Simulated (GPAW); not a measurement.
## Cost against accuracy in the optics of GaN

How far do the settings move the optical read-outs of GaN?

Calculated with GPAW 26.7.0; DFT, LDA, plane-wave PAW (GPAW data sets), scalar-relativistic, RPA, optical limit.

### 1. The starting structure

It takes space group F-43m (No. 216, cubic). The conventional cell has a = 4.507 Å, b = 4.507 Å, c = 4.507 Å, α = 90.00°, β = 90.00°, γ = 90.00°. Nearest to Ga lie 4 N at 1.95 Å. Nearest to N lie 4 Ga at 1.95 Å. Farther neighbours and most contacts between anions are not listed.

Coordinates:

```
Ga N
1.0
     0.00000    2.25350    2.25350
     2.25350    0.00000    2.25350
     2.25350    2.25350    0.00000
Ga N
1 1
Direct
  0.00000 0.00000 0.00000
  0.25000 0.25000 0.25000
```

### 2. Ground state

First the ground state: is it a metal or has it a gap?

This step: DFT, LDA, plane-wave PAW (GPAW data sets), scalar-relativistic, ground state (GPAW 26.7.0).

gs.py reads:

```python
from ase import Atoms
from ase.dft.bandgap import bandgap
from gpaw import GPAW, PW, FermiDirac

atoms = Atoms(['Ga', 'N'],
              cell=[[0.000000000000, 2.253500607500, 2.253500607500],
                    [2.253500607500, 0.000000000000, 2.253500607500],
                    [2.253500607500, 2.253500607500, 0.000000000000]],
              scaled_positions=[[0.000000000000, 0.000000000000, 0.000000000000],
                                [0.250000000000, 0.250000000000, 0.250000000000]],
              pbc=[True, True, True])
atoms.calc = GPAW(mode=PW(500), xc='LDA', kpts={'size': (9, 9, 9), 'gamma': True},
                  occupations=FermiDirac(0.05), maxiter=150, txt='gs.txt')
print('energy (eV)', atoms.get_potential_energy())
print('Fermi level (eV)', atoms.calc.get_fermi_level())
print('valence electrons', atoms.calc.get_number_of_electrons())
print('gap (eV)', bandgap(atoms.calc, output=None)[0])
print('direct gap (eV)', bandgap(atoms.calc, direct=True, output=None)[0])
atoms.calc.write('gs.gpw')
```

The run is started by

```sh
$ OMP_NUM_THREADS=1 python gs.py
```

Numbers of over 12 decimals in the logs are rounded to 6 here.

What it wrote:

```text
__  _  _
 | _ |_)|_||  |
 |__||  | ||/\| - 26.7.0

Versions:
  Python: 3.12.14
  ASE:    3.29.0
  Numpy:  2.5.5
  Scipy:  1.18.1
  Libxc:  7.0.0

Input parameters:
  mode=PW(ecut=500.0),
  kpts=MonkhorstPack(size=(9, 9, 9), gamma=True),
  maxiter=150,
  occupations=Occupations(name='fermi-dirac', width=0.05, fixmagmom=False),
  xc=XC(name='LDA')

Diagonalizing LCAO Hamiltonian
Converting LCAO to pw mode

           N
[...]
|          1 |         6.089 |     2.000 |
|          2 |         6.089 |     2.000 |
[...]
|          6 |        16.254 |     0.000 |
|          7 |        16.254 |     0.000 |

Gap: 1.743 eV
Transition (v -> c):
  (s=0, k=0, n=3, [0.00, 0.00, 0.00]) -> (s=0, k=0, n=4, [0.00, 0.00, 0.00])
No difference between direct/indirect transitions

--- standard output ---
energy (eV) -13.249430
Fermi level (eV) 6.983383
valence electrons 8.0
gap (eV) 1.743179
direct gap (eV) 1.743179
[key lines of the parts left out:]
Converged in 8 steps
Free energy:     -13.249430
dipole moment: (-12.687971, -12.687971, -12.687971)  # |e|*Ang
```

Elapsed: 5.2 s, on 1 thread of Arm Neoverse V1, shared host; peak memory 0.12 GiB.

This step gave:

| Quantity | Value |
| --- | --- |
| energy | -13.25 eV |
| Fermi energy | 6.983 eV |
| gap on the k-mesh | 1.743 eV |
| direct gap on the mesh | 1.743 eV |
| electrons | 8 |

There is a gap, 1.74 eV on this mesh (points off the mesh can give less), so no carriers' term is needed.

### 3. Bands for the response

The response needs many more empty bands than the density does.

This step: DFT, LDA, plane-wave PAW (GPAW data sets), scalar-relativistic, bands at fixed density (GPAW 26.7.0).

nscf.py reads:

```python
from ase.dft.bandgap import bandgap
from gpaw import GPAW, FermiDirac

calc = GPAW('gs.gpw').fixed_density(kpts={'size': (13, 13, 13), 'gamma': True}, nbands=30, convergence={'bands': 24},
                                    occupations=FermiDirac(0.001), txt='nscf.txt')
print('gap (eV)', bandgap(calc, output=None)[0])
print('direct gap (eV)', bandgap(calc, direct=True, output=None)[0])
print('top band over the Fermi level (eV)', min(calc.get_eigenvalues(kpt=k)[23] for k in range(len(calc.get_ibz_k_points()))) - calc.get_fermi_level())
calc.write('full.gpw', mode='all')
```

The run is started by

```sh
$ OMP_NUM_THREADS=1 python nscf.py
```

What it wrote:

```text
Diagonalizing LCAO Hamiltonian
Converting LCAO to pw mode
convergence criteria:
- Maximum integral of absolute [eigenst]ate change: 4e-08 eV^2 / valence electron
maximum number of iterations: 150

SCF iterations
|iter     |      energy | eigst |  dens |
|iter:   1||             | +3.40 |       |
|iter:   2||             | +1.58 |       |
|iter:   3||             | -0.69 |       |
|iter:   4||             | -2.16 |       |
|iter:   5||             | -3.71 |       |
|iter:   6||             | -4.92 |       |
|iter:   7||             | -6.37 |       |
|iter:   8||             | -7.41c|       |
SCF steps: 8
  __  _  _
 | _ |_)|_||  |
 |__||  | ||/\| - 26.7.0

Versions:
  Python: 3.12.14
  ASE:    3.29.0
  Numpy:  2.5.5
  Scipy:  1.18.1
  Libxc:  7.0.0

Input parameters:
  mode=PW(ecut=500.0),
  convergence={'bands': 24},
  gpts=array([18, 18, 18]),
  kpts=MonkhorstPack(size=(13, 13, 13), gamma=True),
  maxiter=150,
  nbands=30,
  occupations=Occupations(name='fermi-dirac', width=0.001, fixmagmom=False),
  parallel={},
  xc=XC(name='LDA')

--- standard output ---
gap (eV) 1.743179
direct gap (eV) 1.743179
top band over the Fermi level (eV) 39.451576
```

The job ended after 30 s (1 thread; peak memory 0.16 GiB).

### 4. Dielectric function, RPA

Local fields let the induced charge screen the field inside the cell, which as a rule lowers ε, most along directions where the density is uneven.

This step: DFT, LDA, plane-wave PAW (GPAW data sets), scalar-relativistic, RPA, optical limit (GPAW 26.7.0).

df.py reads:

```python
from gpaw.response.df import DielectricFunction

df = DielectricFunction('full.gpw', frequencies={'type': 'nonlinear', 'domega0': 0.03, 'omega2': 8},
                        ecut=50,
                        eta=0.15,
                        nbands=24,
                        txt='df.txt')
for direction in ['x']:
    df.get_dielectric_function(xc='RPA', direction=direction, filename=f'df_{direction}.csv')
```

The run is started by

```sh
$ OMP_NUM_THREADS=1 python df.py
```

What it wrote:

```text
Using integrator: PointIntegrator
NonLinearFrequencyDescriptor(from 0.000 to 65.392 eV, 498 points)
Nonperiodic BCs:  [False False False]
Using integrator: PointIntegrator
NonLinearFrequencyDescriptor(from 0.000 to 65.392 eV, 498 points)
Nonperiodic BCs:  [False False False]

Calculating chi0 body with:
    Ground state adapter containing:
    Number of spins: 1
    Number of kpoints: 2197
    Number of irreducible kpoints: 84
    Number of completely occupied states: 4
    Number of partially occupied states: 4

    Linear response parametrization:
    q_c: [0.0, 0.0, 0.0]
[...]
Calculating chi0 optical extensions with:
    Ground state adapter containing:
    Number of spins: 1
    Number of kpoints: 2197
    Number of irreducible kpoints: 84
    Number of completely occupied states: 4
    Number of partially occupied states: 4

    Linear response parametrization:
    Number of frequency points: 498
    Planewave cutoff: 50.0
    Number of bands: 24
    Number of planewaves: 15
    Broadening (eta): 0.15
Integrating chi0 head and wings.

Symmetries of q_c:
    Direct symmetries (Uq -> q): 24
    Indirect symmetries (TUq -> q): 24
In total 48 allowed symmetries.

84 groups of equivalent kpoints. 96.176604% reduction.

Integral kind: spectral function wings
```

Wall time 4.8 s (1 thread); peak memory 0.2 GiB.

Numbers from this step:

- electronic dielectric constant ε∞, mean over x, y and z (by symmetry where fewer were run): 5.895
- main peak of Im epsilon, first axis: 7.097 eV

Values under the direct gap are tails of Lorentzian lines. Im ε, E ∥ x against photon energy; read off at these points:

```tsv
photon energy (eV)	Im ε, E ∥ x
0.00	0
0.50	0.0319
1.00	0.0827
1.50	0.312
2.00	0.509
2.50	1.79
3.00	1.53
3.50	2.52
4.00	1.95
4.50	3.07
5.00	2.95
5.50	4.77
6.00	7.30
6.07	7.47
6.50	7.11
7.00	7.90
7.10	8.04
7.50	6.46
8.00	5.40
8.50	2.99
9.00	5.64
9.50	5.59
10.00	4.38
10.50	3.81
11.00	4.41
11.50	4.99
11.71	5.31
12.00	4.98
12.50	3.47
13.00	3.03
13.50	2.14
```

### 5. Scissors of 0.4 eV

A scissors shift moves all empty bands up rigidly, as a cheap stand-in for the quasiparticle correction.

Changes to df.py since step 4:

```diff
@@ -6,2 +6,3 @@
                         nbands=24,
+                        eshift=0.4,
                         txt='df.txt')
```

The run is started by

```sh
$ OMP_NUM_THREADS=1 python df.py
```

What it wrote:

```text
Using integrator: PointIntegrator
NonLinearFrequencyDescriptor(from 0.000 to 65.392 eV, 498 points)
Nonperiodic BCs:  [False False False]
Using integrator: PointIntegrator
NonLinearFrequencyDescriptor(from 0.000 to 65.392 eV, 498 points)
Nonperiodic BCs:  [False False False]

Calculating chi0 body with:
    Ground state adapter containing:
    Number of spins: 1
    Number of kpoints: 2197
    Number of irreducible kpoints: 84
    Number of completely occupied states: 4
    Number of partially occupied states: 4

    Linear response parametrization:
    q_c: [0.0, 0.0, 0.0]
[...]
Calculating chi0 optical extensions with:
    Ground state adapter containing:
    Number of spins: 1
    Number of kpoints: 2197
    Number of irreducible kpoints: 84
    Number of completely occupied states: 4
    Number of partially occupied states: 4

    Linear response parametrization:
    Number of frequency points: 498
    Planewave cutoff: 50.0
    Number of bands: 24
    Number of planewaves: 15
    Broadening (eta): 0.15
Integrating chi0 head and wings.

Symmetries of q_c:
    Direct symmetries (Uq -> q): 24
    Indirect symmetries (TUq -> q): 24
In total 48 allowed symmetries.

84 groups of equivalent kpoints. 96.176604% reduction.

Integral kind: spectral function wings
```

Wall time 4.7 s (1 thread); peak memory 0.2 GiB.

Numbers from this step:

| Item | Value |
| --- | --- |
| electronic dielectric constant ε∞, mean over x, y and z (by symmetry where fewer were run) | 5.589 |
| main peak of Im epsilon, first axis | 7.494 eV |

The runs together. Table of Im ε by photon energy; read off at these points:

```tsv
photon energy (eV)	base run	scissors of 0.4 eV
0.000	0	0
0.250	0.0152	0.0107
0.500	0.0319	0.0221
0.750	0.0526	0.0350
1.000	0.0827	0.0510
1.250	0.139	0.0729
1.500	0.312	0.109
1.750	0.858	0.189
2.000	0.509	0.515
2.250	1.00	0.696
2.500	1.79	0.572
2.750	1.50	1.65
3.000	1.53	1.44
3.250	1.48	1.34
3.500	2.52	1.57
3.750	2.24	1.87
4.000	1.95	2.67
4.250	1.94	1.94
4.500	3.07	1.68
4.750	2.97	2.63
5.000	2.95	2.98
5.250	4.14	3.11
5.466	4.91	3.06
5.500	4.77	3.19
5.750	4.54	4.65
6.000	7.30	4.13
6.073	7.47	3.96
6.250	6.53	5.91
6.500	7.11	7.37
6.750	7.88	6.49
7.000	7.90	7.71
7.097	8.04	7.88
7.250	7.31	7.81
7.500	6.46	8.04
7.750	6.85	6.70
8.000	5.40	6.86
8.250	3.72	6.40
8.500	2.99	4.39
8.750	4.63	3.17
9.000	5.64	3.46
9.250	5.45	5.26
9.500	5.59	5.65
9.750	5.63	5.38
10.000	4.38	5.57
10.250	4.25	5.30
10.500	3.81	4.21
10.750	4.22	4.12
11.000	4.41	3.78
11.250	4.96	4.36
11.500	4.99	4.57
11.710	5.31	5.06
11.750	5.29	5.04
12.000	4.98	5.17
12.250	4.50	5.19
12.500	3.47	4.95
12.750	3.25	4.06
13.000	3.03	3.24
13.250	2.77	3.32
13.500	2.14	2.94
13.750	1.89	2.53
```

ε∞ goes from 5.89 to 5.59 and the main peak goes from 7.10 to 7.49 eV, at about the same cost with the bands' step included (this step alone took 4.7 s, against 4.8 s).

### 6. Scissors of 0.8 eV

The gap is opened by hand; the transitions move up and the static response falls.

Changes to df.py since step 5:

```diff
@@ -6,3 +6,3 @@
                         nbands=24,
-                        eshift=0.4,
+                        eshift=0.8,
                         txt='df.txt')
```

The run is started by

```sh
$ OMP_NUM_THREADS=1 python df.py
```

What it wrote:

```text
Using integrator: PointIntegrator
NonLinearFrequencyDescriptor(from 0.000 to 65.392 eV, 498 points)
Nonperiodic BCs:  [False False False]
Using integrator: PointIntegrator
NonLinearFrequencyDescriptor(from 0.000 to 65.392 eV, 498 points)
Nonperiodic BCs:  [False False False]

Calculating chi0 body with:
    Ground state adapter containing:
    Number of spins: 1
    Number of kpoints: 2197
    Number of irreducible kpoints: 84
    Number of completely occupied states: 4
    Number of partially occupied states: 4

    Linear response parametrization:
    q_c: [0.0, 0.0, 0.0]
[...]
Calculating chi0 optical extensions with:
    Ground state adapter containing:
    Number of spins: 1
    Number of kpoints: 2197
    Number of irreducible kpoints: 84
    Number of completely occupied states: 4
    Number of partially occupied states: 4

    Linear response parametrization:
    Number of frequency points: 498
    Planewave cutoff: 50.0
    Number of bands: 24
    Number of planewaves: 15
    Broadening (eta): 0.15
Integrating chi0 head and wings.

Symmetries of q_c:
    Direct symmetries (Uq -> q): 24
    Indirect symmetries (TUq -> q): 24
In total 48 allowed symmetries.

84 groups of equivalent kpoints. 96.176604% reduction.

Integral kind: spectral function wings
```

The job ended after 4.7 s (1 thread; peak memory 0.2 GiB).

Read-outs, printed or worked out from the files:

```
electronic dielectric constant ε∞, mean over x, y and z (by symmetry where fewer were run) : 5.330
main peak of Im epsilon, first axis                                                        : 7.899 eV
```

The runs together. Table of Im ε by photon energy; read off at these points:

```tsv
photon energy (eV)	base run	scissors of 0.8 eV
0.000	0	0
0.250	0.0152	0.00804
0.500	0.0319	0.0164
0.750	0.0526	0.0256
1.000	0.0827	0.0361
1.250	0.139	0.0489
1.500	0.312	0.0658
1.750	0.858	0.0911
2.000	0.509	0.137
2.250	1.00	0.266
2.500	1.79	0.812
2.750	1.50	0.538
3.000	1.53	0.800
3.250	1.48	1.98
3.500	2.52	1.49
3.750	2.24	1.41
4.000	1.95	1.45
4.250	1.94	2.36
4.500	3.07	2.47
4.750	2.97	2.00
5.000	2.95	1.74
5.250	4.14	3.04
5.466	4.91	2.91
5.500	4.77	2.92
5.750	4.54	2.99
6.000	7.30	3.80
6.073	7.47	4.30
6.250	6.53	4.87
6.500	7.11	4.09
6.750	7.88	6.95
7.000	7.90	6.77
7.097	8.04	6.44
7.250	7.31	6.82
7.500	6.46	7.89
7.750	6.85	7.84
7.907	6.17	8.05
8.000	5.40	7.71
8.250	3.72	6.49
8.500	2.99	7.02
8.750	4.63	5.88
9.000	5.64	3.95
9.250	5.45	2.93
9.500	5.59	4.22
9.750	5.63	5.57
9.820	5.47	5.67
10.000	4.38	5.54
10.250	4.25	5.53
10.500	3.81	5.60
10.750	4.22	4.64
11.000	4.41	4.26
11.250	4.96	3.92
11.500	4.99	4.05
11.710	5.31	4.35
11.750	5.29	4.37
12.000	4.98	4.84
12.250	4.50	4.98
12.500	3.47	5.32
12.750	3.25	5.04
13.000	3.03	4.74
13.250	2.77	3.64
13.500	2.14	3.22
13.750	1.89	3.16
```

ε∞ goes from 5.89 to 5.33 and the main peak goes from 7.10 to 7.90 eV, at about the same cost with the bands' step included (this step alone took 4.7 s, against 4.8 s).

### 7. Scissors of 1.2 eV

Changes to df.py since step 6:

```diff
@@ -6,3 +6,3 @@
                         nbands=24,
-                        eshift=0.8,
+                        eshift=1.2,
                         txt='df.txt')
```

The run is started by

```sh
$ OMP_NUM_THREADS=1 python df.py
```

What it wrote:

```text
Using integrator: PointIntegrator
NonLinearFrequencyDescriptor(from 0.000 to 65.392 eV, 498 points)
Nonperiodic BCs:  [False False False]
Using integrator: PointIntegrator
NonLinearFrequencyDescriptor(from 0.000 to 65.392 eV, 498 points)
Nonperiodic BCs:  [False False False]

Calculating chi0 body with:
    Ground state adapter containing:
    Number of spins: 1
    Number of kpoints: 2197
    Number of irreducible kpoints: 84
    Number of completely occupied states: 4
    Number of partially occupied states: 4

    Linear response parametrization:
    q_c: [0.0, 0.0, 0.0]
[...]
Calculating chi0 optical extensions with:
    Ground state adapter containing:
    Number of spins: 1
    Number of kpoints: 2197
    Number of irreducible kpoints: 84
    Number of completely occupied states: 4
    Number of partially occupied states: 4

    Linear response parametrization:
    Number of frequency points: 498
    Planewave cutoff: 50.0
    Number of bands: 24
    Number of planewaves: 15
    Broadening (eta): 0.15
Integrating chi0 head and wings.

Symmetries of q_c:
    Direct symmetries (Uq -> q): 24
    Indirect symmetries (TUq -> q): 24
In total 48 allowed symmetries.

84 groups of equivalent kpoints. 96.176604% reduction.

Integral kind: spectral function wings
```

The job ended after 4.8 s (1 thread; peak memory 0.2 GiB).

Numbers from this step:

| Item | Value |
| --- | --- |
| electronic dielectric constant ε∞, mean over x, y and z (by symmetry where fewer were run) | 5.104 |
| main peak of Im epsilon, first axis | 8.304 eV |

The runs together. Im ε against photon energy; read off at these points:

```tsv
photon energy (eV)	base run	scissors of 1.2 eV
0.000	0	0
0.250	0.0152	0.00630
0.500	0.0319	0.0128
0.750	0.0526	0.0197
1.000	0.0827	0.0274
1.250	0.139	0.0362
1.500	0.312	0.0468
1.750	0.858	0.0603
2.000	0.509	0.0793
2.250	1.00	0.110
2.500	1.79	0.175
2.750	1.50	0.408
3.000	1.53	0.815
3.250	1.48	0.535
3.500	2.52	1.31
3.750	2.24	1.58
4.000	1.95	1.42
4.250	1.94	1.62
4.500	3.07	1.65
4.750	2.97	2.64
5.000	2.95	2.05
5.250	4.14	1.82
5.466	4.91	2.04
5.500	4.77	2.28
5.750	4.54	3.04
6.000	7.30	3.06
6.073	7.47	3.12
6.250	6.53	3.03
6.500	7.11	4.42
6.750	7.88	4.45
7.000	7.90	5.21
7.097	8.04	6.50
7.250	7.31	7.44
7.500	6.46	6.44
7.750	6.85	7.44
8.000	5.40	7.89
8.250	3.72	7.97
8.330	3.27	8.02
8.500	2.99	6.96
8.750	4.63	6.65
9.000	5.64	6.61
9.250	5.45	4.87
9.500	5.59	3.45
9.750	5.63	3.18
10.000	4.38	4.99
10.250	4.25	5.68
10.500	3.81	5.40
10.750	4.22	5.60
11.000	4.41	5.51
11.250	4.96	4.23
11.500	4.99	4.20
11.710	5.31	3.80
11.750	5.29	3.78
12.000	4.98	4.33
12.250	4.50	4.48
12.500	3.47	5.05
12.750	3.25	5.07
13.000	3.03	5.28
13.250	2.77	4.98
13.500	2.14	4.31
13.750	1.89	3.36
```

ε∞ goes from 5.89 to 5.10 and the main peak goes from 7.10 to 8.30 eV, at about the same cost with the bands' step included (this step alone took 4.8 s, against 4.8 s).

[end of part 1 of 2]

[Machine, clock and banner lines and Python warnings are left out of the logs.]

[Logs are printed without paths, hosts, clocks, repeated set-up lines and the standing remarks that a program may print on its own settings, such as how far it seeks lower states.]

[Hosts, paths, dates, database ids (printed as entryN), source tags and the programs' standing remarks are cut or masked in the printed files.]
